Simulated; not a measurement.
**Optical spectrum of GaO (model structure), level by level**

How far do the settings move the optical read-outs of GaO (model structure)? The structure is a model built here, which may or may not match a known phase.

Method: DFT, PBE, plane-wave PAW, default files, scalar-relativistic, independent-particle optical response without local fields.

This is a report of a sequence of runs, with most program output left out.

### 1. Set-up

The cell holds 4 atoms: 2 Ga and 2 O. Its edges and angles: a = 3.031 Å, b = 5.249 Å, c = 31.662 Å, α = 90.0°, β = 90.0°, γ = 30.0°. All S replaced by O in a single layer of GaS. Vacuum lies along c. The height across the vacuum is the one that the program set for its solve, not the one typed.

### 2. Relaxation

The structure was built or cut out here, so it is relaxed before any spectrum is computed.

This step: DFT, PBE, plane-wave PAW, default files, scalar-relativistic, relaxation.

input.yaml

```yaml
crystal:
  lattice:
    - [3.0306674, 0.0, 0.0]
    - [4.5460011, 2.62463496, 0.0]
    - [0.0, 0.0, 20.65]
  atoms:
    - { symbol: Ga, position: [0.0, 0.0, 0.55076341] }
    - { symbol: Ga, position: [0.0, 0.0, 0.44923659] }
    - { symbol: O, position: [0.0, 0.66666667, 0.59518139] }
    - { symbol: O, position: [0.0, 0.66666667, 0.40481861] }
  periodic: [true, true, false]
kpoints:
  mp_grid: { grid: [17, 17, 1] }
scf:
  occupations: { method: fermi_dirac, width: 0.05 }
hamiltonian:
  xc: pbe
  pseudopotentials: { kind: paw }
output:
  forces: true
  stress: true
relax:
  f_tol: 0.02
  max_steps: 50
  cell: {}
```

Launch:

```
dft run input.yaml --threads 4 --pin off --max-ram 8192MiB --backend cpu --events-out ev --progress --plain --runs-dir out
```

It took 30 s on 4 threads of Arm Neoverse V2, shared host; peak memory 0.63 GiB; 1.9 min of CPU time.

With the open boundary the program solves in a cell lengthened to 31.7 Å along the normal; volumes below are of that cell.

The steps of the relaxation:

| step | energy less that of the first step (eV) | largest force component (eV/Å) | volume (Å³) |
| --- | --- | --- | --- |
| 1 | 0.0000 | 6.6062 | 251.85 |
| 2 | -0.9673 | 1.6739 | 266.95 |
| 3 | -1.0592 | 0.6837 | 265.35 |
| 4 | -1.0834 | 0.0838 | 262.83 |
| 5 | -1.0843 | 0.0120 | 262.84 |
| 6* | -1.0939 | 0.0098 | 262.84 |
| 7 | -1.0936 | 0.0051 | 263.38 |
| 8* | -1.0940 | 0.0052 | 263.38 |

Relaxation steps marked * repeat the geometry before them on a plane-wave basis chosen anew for their cell, so energy and pressure can jump there.

The run keeps the 12 symmetry operations that it works with, so distortions that break them were not tested.

| cell as run | before | after | change |
| --- | --- | --- | --- |
| a (Å) | 3.031 | 3.099 | +2.3 % |
| b (Å) | 5.249 | 5.368 | +2.3 % |

The atoms that moved most (Å, along periodic axes as changes of fractional coordinates times the final cell, across vacuum about the mean position):

| atom | dx | dy | dz | length |
| --- | --- | --- | --- | --- |
| Ga2 | 0.000 | 0.000 | -0.204 | 0.204 |
| Ga1 | 0.000 | 0.000 | 0.204 | 0.204 |
| O3 | 0.000 | 0.000 | 0.019 | 0.019 |
| O4 | 0.000 | 0.000 | -0.019 | 0.019 |

Final coordinates:

```xyz
4
Lattice="3.0993 0.0000 0.0000 4.6489 2.6840 0.0000 0.0000 0.0000 31.6620" Properties=species:S:1:pos:R:3
Ga    0.0000    0.0000   11.5773
Ga    0.0000    0.0000    9.0727
O     3.0993    1.7894   12.3096
O     3.0993    1.7894    8.3404
```

The relaxation ends with a largest force component of 0.0052 eV/Å.

### 3. Spectrum

With the density converged, the vertical transitions are summed over the zone.

This step: DFT, PBE, plane-wave PAW, default files, scalar-relativistic, independent-particle optical response without local fields.

input.yaml

```yaml
crystal:
  lattice:
    - [3.0992659645, 0.0, 0.0]
    - [4.6488989467, 2.6840430583, 0.0]
    - [0.0, 0.0, 18.97]
  atoms:
    - { symbol: Ga, position: [0.0, 0.0, 0.5660127689] }
    - { symbol: Ga, position: [0.0, 0.0, 0.4339872311] }
    - { symbol: O, position: [0.0, 0.6666666667, 0.6046176694] }
    - { symbol: O, position: [0.0, 0.6666666667, 0.3953823306] }
kpoints:
  mp_grid: { grid: [17, 17, 1] }
scf:
  occupations: { method: fixed }
hamiltonian:
  xc: pbe
  pseudopotentials: { kind: paw }
output:
  optics:
    e_range: [0, 12]
    de: 0.05
    sigma: 0.05
    nscf_kmesh: { grid: [30, 30, 1] }
    bands: { spectra_wanted_up_to: 12 }
```

Elapsed: 38 s, on 4 threads; peak memory 1.4 GiB.

Read-outs, printed or worked out from the files:

| Item | Value |
| --- | --- |
| static polarisability along x | 2.501 Å |
| onset (0.5 % absorbance, or the direct gap if higher) | 3.107 eV |
| strongest absorbance peak | 3.762 eV |
| peak absorbance | 18.83 % |
| least direct gap on the mesh | 2.181 eV |
| bands summed | 41 |
| spectra valid up to | 16.26 eV |
| program's estimate of the k-sum error in Im epsilon | 0.98 % |
| electrons in the f-sum | 11.68 |

The absorbance of the free sheet, E ∥ x or y has structure finer than the step of the table below, so its rows give means over 0.25 eV, whole bins alone (the curve runs from 0 to 12 eV). Peaks (eV: height): 3.750: 18.7, 6.250: 12.9, 8.400: 14.2, 10.350: 12.0, 11.300: 14.6, 11.550: 15.3.

Absorbance of the free sheet, E ∥ x or y against photon energy; means over each step:

photon energy (eV), absorbance of the free sheet, E ∥ x or y (%) and a bar:
```
     2.75        0.0 
     3.00        0.1 
     3.25        5.8 ############
     3.50        8.9 ##################
     3.75       14.8 ##############################
     4.00        8.5 #################
     4.25        5.7 ############
     4.50        4.5 #########
     4.75        3.8 ########
     5.00        3.4 #######
     5.25        3.6 #######
     5.50        3.8 ########
     5.75        5.6 ###########
     6.00        9.5 ###################
     6.25       11.5 #######################
     6.50       10.5 #####################
     6.75       10.6 #####################
     7.00       10.6 ######################
     7.25       10.0 ####################
     7.50       10.2 #####################
     7.75       10.8 ######################
     8.00       12.3 #########################
     8.25       12.2 #########################
     8.50       12.1 #########################
     8.75        7.0 ##############
     9.00        7.2 ###############
     9.25        6.1 ############
     9.50        8.0 ################
     9.75       10.2 #####################
    10.00       11.4 #######################
    10.25       11.6 ########################
    10.50       10.3 #####################
    10.75        8.9 ##################
    11.00        8.2 #################
    11.25       11.7 ########################
    11.50       13.9 ############################
    11.75       12.0 ########################
```

### 4. Spin-orbit coupling

Spin-orbit coupling splits p, d and f bands, most on heavy atoms, and doubles the states to solve for.

This step: DFT, PBE, plane-wave PAW, default files, with spin-orbit coupling, independent-particle optical response without local fields.

input.yaml, as its differences from that of step 3:

```diff
@@ -16,3 +16,6 @@
   xc: pbe
-  pseudopotentials: { kind: paw }
+  pseudopotentials: { kind: paw_fr }
+magnetization:
+  noncollinear: true
+  spin_orbit: true
 output:
```

The job ended after 5.3 min (4 threads; peak memory 3.4 GiB; 18 min of CPU time).

Read-outs, printed or worked out from the files:

```
strongest absorbance peak                           : 3.763 eV
peak absorbance                                     : 18.70 %
bands summed                                        : 80
spectra valid up to                                 : 16.13 eV
program's estimate of the k-sum error in Im epsilon : 0.08 %
electrons in the f-sum                              : 11.54
```

The absorbance of the free sheet has structure finer than the step of the table below, so its rows give means over 0.5 eV, whole bins alone (the curve runs from 0 to 12 eV). Peaks (eV: height): base run 3.75: 18.7, 6.25: 12.9, 8.40: 14.2, 10.35: 12.0, 11.30: 14.6, 11.55: 15.3; spin-orbit coupling 3.75: 18.5, 6.30: 12.8, 8.40: 14.2, 10.35: 12.0, 11.55: 15.2.

The runs together. Table of absorbance of the free sheet by photon energy; means over each step:

| photon energy (eV) | base run (%) | spin-orbit coupling (%) |
| --- | --- | --- |
| 2.5 | 0 | 5.8e-4 |
| 3.0 | 1.19 | 1.18 |
| 3.5 | 9.79 | 9.77 |
| 4.0 | 9.62 | 9.63 |
| 4.5 | 4.57 | 4.58 |
| 5.0 | 3.51 | 3.51 |
| 5.5 | 4.03 | 4.05 |
| 6.0 | 9.05 | 9.02 |
| 6.5 | 10.9 | 10.9 |
| 7.0 | 10.5 | 10.5 |
| 7.5 | 10.2 | 10.2 |
| 8.0 | 11.8 | 11.8 |
| 8.5 | 11.2 | 11.2 |
| 9.0 | 6.79 | 6.80 |
| 9.5 | 7.82 | 7.84 |
| 10.0 | 11.2 | 11.2 |
| 10.5 | 10.5 | 10.4 |
| 11.0 | 8.63 | 8.66 |
| 11.5 | 13.5 | 13.5 |

The static polarisability stays at 2.50 Å, the least direct gap stays at 2.18 eV, the onset stays at 3.11 eV and the strongest peak stays at 3.76 eV, at 8.4 times the base run's time.

### 5. Another setting tried

In this try the input is made faulty on purpose, to show what that does.

This step: DFT, PBE, plane-wave PAW, default files, scalar-relativistic, independent-particle optical response without local fields.

input.yaml, the sections that differ from step 4:

```yaml
scf:
  occupations: { method: fixed }
  max_iter: 60
hamiltonian:
  xc: pbe
  pseudopotentials: { kind: paw }
output:
  optics:
    e_range: [0, 12]
    de: 0.05
    sigma: "0.1 nm"
    nscf_kmesh: { grid: [30, 30, 1] }
    bands: { spectra_wanted_up_to: 12 }
# crystal, kpoints: as in step 4
# magnetization: removed
```

Run time: 0.02 s. Hardware: 4 threads; peak memory 0.023 GiB.

The run ended with an error.

The program's message: “Error: YAML parse error: error: line 23 column 12: expected [energy], got [length] (`nm`)”

The change that led to it: output.optics.sigma = "0.1 nm".

The cure is to go back to the base run's input.

### 6. Functional r2SCAN

Against step 3, at the same geometry, the functional and the cutoff change.

One rung up from the GGA: a meta-GGA.

This step: DFT, r2SCAN, plane-wave PAW, default files, scalar-relativistic, independent-particle optical response without local fields.

input.yaml, as its differences from that of step 5:

```diff
@@ -14,5 +14,4 @@
   occupations: { method: fixed }
-  max_iter: 60
 hamiltonian:
-  xc: pbe
+  xc: r2scan
   pseudopotentials: { kind: paw }
@@ -22,3 +21,3 @@
     de: 0.05
-    sigma: "0.1 nm"
+    sigma: 0.05
     nscf_kmesh: { grid: [30, 30, 1] }
```

Total energies of two functionals don't compare. The cutoff isn't typed and follows the default for these files.

Elapsed: 81 s, on 4 threads; peak memory 2 GiB; 5.3 min of CPU time.

Read-outs, printed or worked out from the files:

```
static polarisability along x                         : 2.158 Å
onset (0.5 % absorbance, or the direct gap if higher) : 3.498 eV
strongest absorbance peak                             : 4.162 eV
peak absorbance                                       : 18.75 %
least direct gap on the mesh                          : 2.659 eV
bands summed                                          : 40
spectra valid up to                                   : 16.79 eV
program's estimate of the k-sum error in Im epsilon   : 0.1 %
electrons in the f-sum                                : 11.85
```

The absorbance of the free sheet has structure finer than the step of the table below, so its rows give means over 0.25 eV, whole bins alone (the curve runs from 0 to 12 eV). Peaks (eV: height): base run 3.750: 18.7, 6.250: 12.9, 8.400: 14.2, 10.350: 12.0, 11.300: 14.6, 11.550: 15.3; functional r2SCAN 4.150: 18.6, 6.800: 12.8, 8.650: 13.0, 11.200: 12.0.

The runs together. Absorbance of the free sheet against photon energy; means over each step:

| photon energy (eV) | base run (%) | functional r2SCAN (%) |
| --- | --- | --- |
| 2.75 | 0 | 0 |
| 3.00 | 0.146 | 0 |
| 3.25 | 5.85 | 0 |
| 3.50 | 8.89 | 2.11 |
| 3.75 | 14.8 | 7.39 |
| 4.00 | 8.46 | 10.1 |
| 4.25 | 5.75 | 13.1 |
| 4.50 | 4.50 | 7.11 |
| 4.75 | 3.81 | 5.30 |
| 5.00 | 3.40 | 4.32 |
| 5.25 | 3.59 | 3.73 |
| 5.50 | 3.75 | 3.34 |
| 5.75 | 5.63 | 3.34 |
| 6.00 | 9.51 | 3.52 |
| 6.25 | 11.5 | 5.55 |
| 6.50 | 10.5 | 10.00 |
| 6.75 | 10.6 | 11.3 |
| 7.00 | 10.6 | 9.56 |
| 7.25 | 10.0 | 9.89 |
| 7.50 | 10.2 | 10.3 |
| 7.75 | 10.8 | 10.0 |
| 8.00 | 12.3 | 9.78 |
| 8.25 | 12.2 | 10.0 |
| 8.50 | 12.1 | 11.2 |
| 8.75 | 7.01 | 11.9 |
| 9.00 | 7.21 | 11.4 |
| 9.25 | 6.11 | 10.9 |
| 9.50 | 7.95 | 6.95 |
| 9.75 | 10.2 | 7.12 |
| 10.00 | 11.4 | 6.18 |
| 10.25 | 11.6 | 9.27 |
| 10.50 | 10.3 | 10.5 |
| 10.75 | 8.85 | 10.9 |
| 11.00 | 8.18 | 10.1 |
| 11.25 | 11.7 | 11.3 |
| 11.50 | 13.9 | 8.93 |
| 11.75 | 12.0 | 7.57 |

The static polarisability goes from 2.50 to 2.16 Å, the least direct gap goes from 2.18 to 2.66 eV, the onset goes from 3.11 to 3.50 eV and the strongest peak goes from 3.76 to 4.16 eV, at 2.1 times the base run's time.

### 7. Sum at the mesh points, 29×29×1

How good is the plain sum over mesh points?

This step: DFT, PBE, plane-wave PAW, default files, scalar-relativistic, independent-particle optical response without local fields.

input.yaml, as its differences from that of step 6:

```diff
@@ -15,3 +15,3 @@
 hamiltonian:
-  xc: r2scan
+  xc: pbe
   pseudopotentials: { kind: paw }
@@ -22,3 +22,4 @@
     sigma: 0.05
-    nscf_kmesh: { grid: [30, 30, 1] }
+    nscf_kmesh: { grid: [29, 29, 1] }
+    kdotp_interpolation: "off"
     bands: { spectra_wanted_up_to: 12 }
```

It took 24 s on 4 threads; peak memory 1 GiB.

Numbers from this step:

| Item | Value |
| --- | --- |
| static polarisability along x | 2.501 Å |
| least direct gap on the mesh | 2.181 eV |
| bands summed | 41 |
| spectra valid up to | 16.29 eV |
| electrons in the f-sum | 11.68 |

The sum runs over mesh points 0.14 Å⁻¹ apart with no interpolation, so peaks are partly noise of the mesh and static values carry its error.

The absorbance of the free sheet has structure finer than the step of the table below, so its rows give means over 0.5 eV, whole bins alone (the curve runs from 0 to 12 eV). Peaks (eV: height): base run 3.75: 18.7, 6.25: 12.9, 8.40: 14.2, 10.35: 12.0, 11.30: 14.6, 11.55: 15.3; sum at the mesh points, 29×29×1 3.75: 22.3, 6.25: 15.5, 6.40: 14.3, 7.15: 14.0, 7.90: 15.4, 8.30: 16.1, 11.50: 17.2.

The runs together. The absorbance of the free sheet by photon energy; means over each step:

| photon energy (eV) | base run (%) | sum at the mesh points, 29×29×1 (%) |
| --- | --- | --- |
| 2.5 | 0 | 0 |
| 3.0 | 1.19 | 1.20 |
| 3.5 | 9.79 | 9.71 |
| 4.0 | 9.62 | 9.56 |
| 4.5 | 4.57 | 4.42 |
| 5.0 | 3.51 | 3.39 |
| 5.5 | 4.03 | 4.01 |
| 6.0 | 9.05 | 9.25 |
| 6.5 | 10.9 | 10.9 |
| 7.0 | 10.5 | 10.7 |
| 7.5 | 10.2 | 10.1 |
| 8.0 | 11.8 | 11.0 |
| 8.5 | 11.2 | 11.4 |
| 9.0 | 6.79 | 6.71 |
| 9.5 | 7.82 | 7.79 |
| 10.0 | 11.2 | 11.2 |
| 10.5 | 10.5 | 10.5 |
| 11.0 | 8.63 | 8.70 |
| 11.5 | 13.5 | 13.5 |

The static polarisability stays at 2.50 Å and the least direct gap stays at 2.18 eV, in 62 % of the base run's time.

### 8. Functional LDA

The cell stays as it is, so only the potential changes with the functional.

This step: DFT, LDA, plane-wave PAW, default files, scalar-relativistic, independent-particle optical response without local fields.

input.yaml, as its differences from that of step 7:

```diff
@@ -15,3 +15,3 @@
 hamiltonian:
-  xc: pbe
+  xc: lda
   pseudopotentials: { kind: paw }
@@ -22,4 +22,3 @@
     sigma: 0.05
-    nscf_kmesh: { grid: [29, 29, 1] }
-    kdotp_interpolation: "off"
+    nscf_kmesh: { grid: [30, 30, 1] }
     bands: { spectra_wanted_up_to: 12 }
```

Elapsed: 36 s, on 4 threads; peak memory 1.3 GiB.

This step gave:

```
static polarisability along x                         : 2.542 Å
onset (0.5 % absorbance, or the direct gap if higher) : 3.100 eV
strongest absorbance peak                             : 3.785 eV
peak absorbance                                       : 18.52 %
least direct gap on the mesh                          : 2.081 eV
bands summed                                          : 40
spectra valid up to                                   : 16.22 eV
program's estimate of the k-sum error in Im epsilon   : 0.9 %
```

The absorbance of the free sheet has structure finer than the step of the table below, so its rows give means over 0.25 eV, whole bins alone (the curve runs from 0 to 12 eV). Peaks (eV: height): base run 3.750: 18.7, 6.250: 12.9, 8.400: 14.2, 10.350: 12.0, 11.300: 14.6, 11.550: 15.3; functional LDA 3.800: 18.3, 6.250: 13.3, 8.250: 15.1, 10.400: 12.3, 11.150: 12.4, 11.450: 16.1.

The runs together. Absorbance of the free sheet against photon energy; means over each step:

| photon energy (eV) | base run (%) | functional LDA (%) |
| --- | --- | --- |
| 2.75 | 0 | 0 |
| 3.00 | 0.146 | 0.245 |
| 3.25 | 5.85 | 6.02 |
| 3.50 | 8.89 | 9.29 |
| 3.75 | 14.8 | 14.5 |
| 4.00 | 8.46 | 8.56 |
| 4.25 | 5.75 | 5.66 |
| 4.50 | 4.50 | 4.43 |
| 4.75 | 3.81 | 3.75 |
| 5.00 | 3.40 | 3.56 |
| 5.25 | 3.59 | 3.76 |
| 5.50 | 3.75 | 4.12 |
| 5.75 | 5.63 | 5.32 |
| 6.00 | 9.51 | 9.25 |
| 6.25 | 11.5 | 11.8 |
| 6.50 | 10.5 | 11.3 |
| 6.75 | 10.6 | 11.2 |
| 7.00 | 10.6 | 10.9 |
| 7.25 | 10.0 | 10.5 |
| 7.50 | 10.2 | 10.8 |
| 7.75 | 10.8 | 11.7 |
| 8.00 | 12.3 | 13.0 |
| 8.25 | 12.2 | 14.1 |
| 8.50 | 12.1 | 9.97 |
| 8.75 | 7.01 | 7.00 |
| 9.00 | 7.21 | 6.86 |
| 9.25 | 6.11 | 6.01 |
| 9.50 | 7.95 | 8.82 |
| 9.75 | 10.2 | 10.5 |
| 10.00 | 11.4 | 10.2 |
| 10.25 | 11.6 | 11.6 |
| 10.50 | 10.3 | 11.6 |
| 10.75 | 8.85 | 9.62 |
| 11.00 | 8.18 | 9.81 |
| 11.25 | 11.7 | 10.6 |
| 11.50 | 13.9 | 15.0 |
| 11.75 | 12.0 | 11.4 |

The static polarisability goes from 2.50 to 2.54 Å, the least direct gap goes from 2.18 to 2.08 eV, the onset goes from 3.11 to 3.10 eV and the strongest peak goes from 3.76 to 3.78 eV, at about the same cost.

### 9. Cost and result

Missteps, static runs and runs along another axis are left out of this table.

Times are for 4 threads of Arm Neoverse V2, shared host. The series side by side:

| no. | run | static polarisability along x (Å) | least direct gap on the mesh (eV) | time | memory (GiB) |
| --- | --- | --- | --- | --- | --- |
| 1 | spectrum | 2.501 | 2.181 | 38 s | 1.4 |
| 2 | spin-orbit coupling | 2.501 | 2.181 | 5.3 min | 3.4 |
| 3 | functional r2SCAN | 2.158 | 2.659 | 81 s | 2.0 |
| 4 | sum at the mesh points, 29×29×1 (k not converged) | 2.501 | 2.181 | 24 s | 1 |
| 5 | functional LDA | 2.542 | 2.081 | 36 s | 1.3 |

### 10. Outcome

| Quantity | Value |
| --- | --- |
| static polarisability along x | 2.50 Å |
| onset (0.5 % absorbance, or the direct gap if higher) | 3.11 eV |
| strongest absorbance peak | 3.76 eV |
| peak absorbance | 18.8 % |

What this shows: The static polarisability, missteps apart, moves most in “functional r2SCAN” (-14 %) and “functional LDA” (+2 %). It changes by under 1 % in “spin-orbit coupling” and “sum at the mesh points, 29×29×1”. The absorbance passes 0.5 % only at 3.11 eV, 0.93 eV above the least direct gap: the lowest transitions are weak or forbidden for this polarisation, or few states take part. Across the runs of step 9 the static polarisability along x runs from 2.16 Å (functional r2SCAN) to 2.54 Å (functional LDA), while the wall time spans a factor of 13. Excitons and phonon-assisted transitions are missing, and so are local fields; PBE gaps are as a rule too small, which pulls the onset down and the polarisability up. In the base run ε includes the program's bounded estimate of what the bands above those summed add. In the base run the cell is 19.0 Å high, and the in-plane polarisability is (ε − 1) times that height over 4π; a run in another cell uses its own height. Besides steps told in other documents, this task had 1 step that the program refused or didn't finish; those not told in a step above aren't shown.

[Logs are printed without paths, hosts, clocks, repeated set-up lines and the standing remarks that a program may print on its own settings, such as how far it seeks lower states.]

[Hosts, paths, dates, database ids (printed as entryN), source tags and the programs' standing remarks are cut or masked in the printed files.]
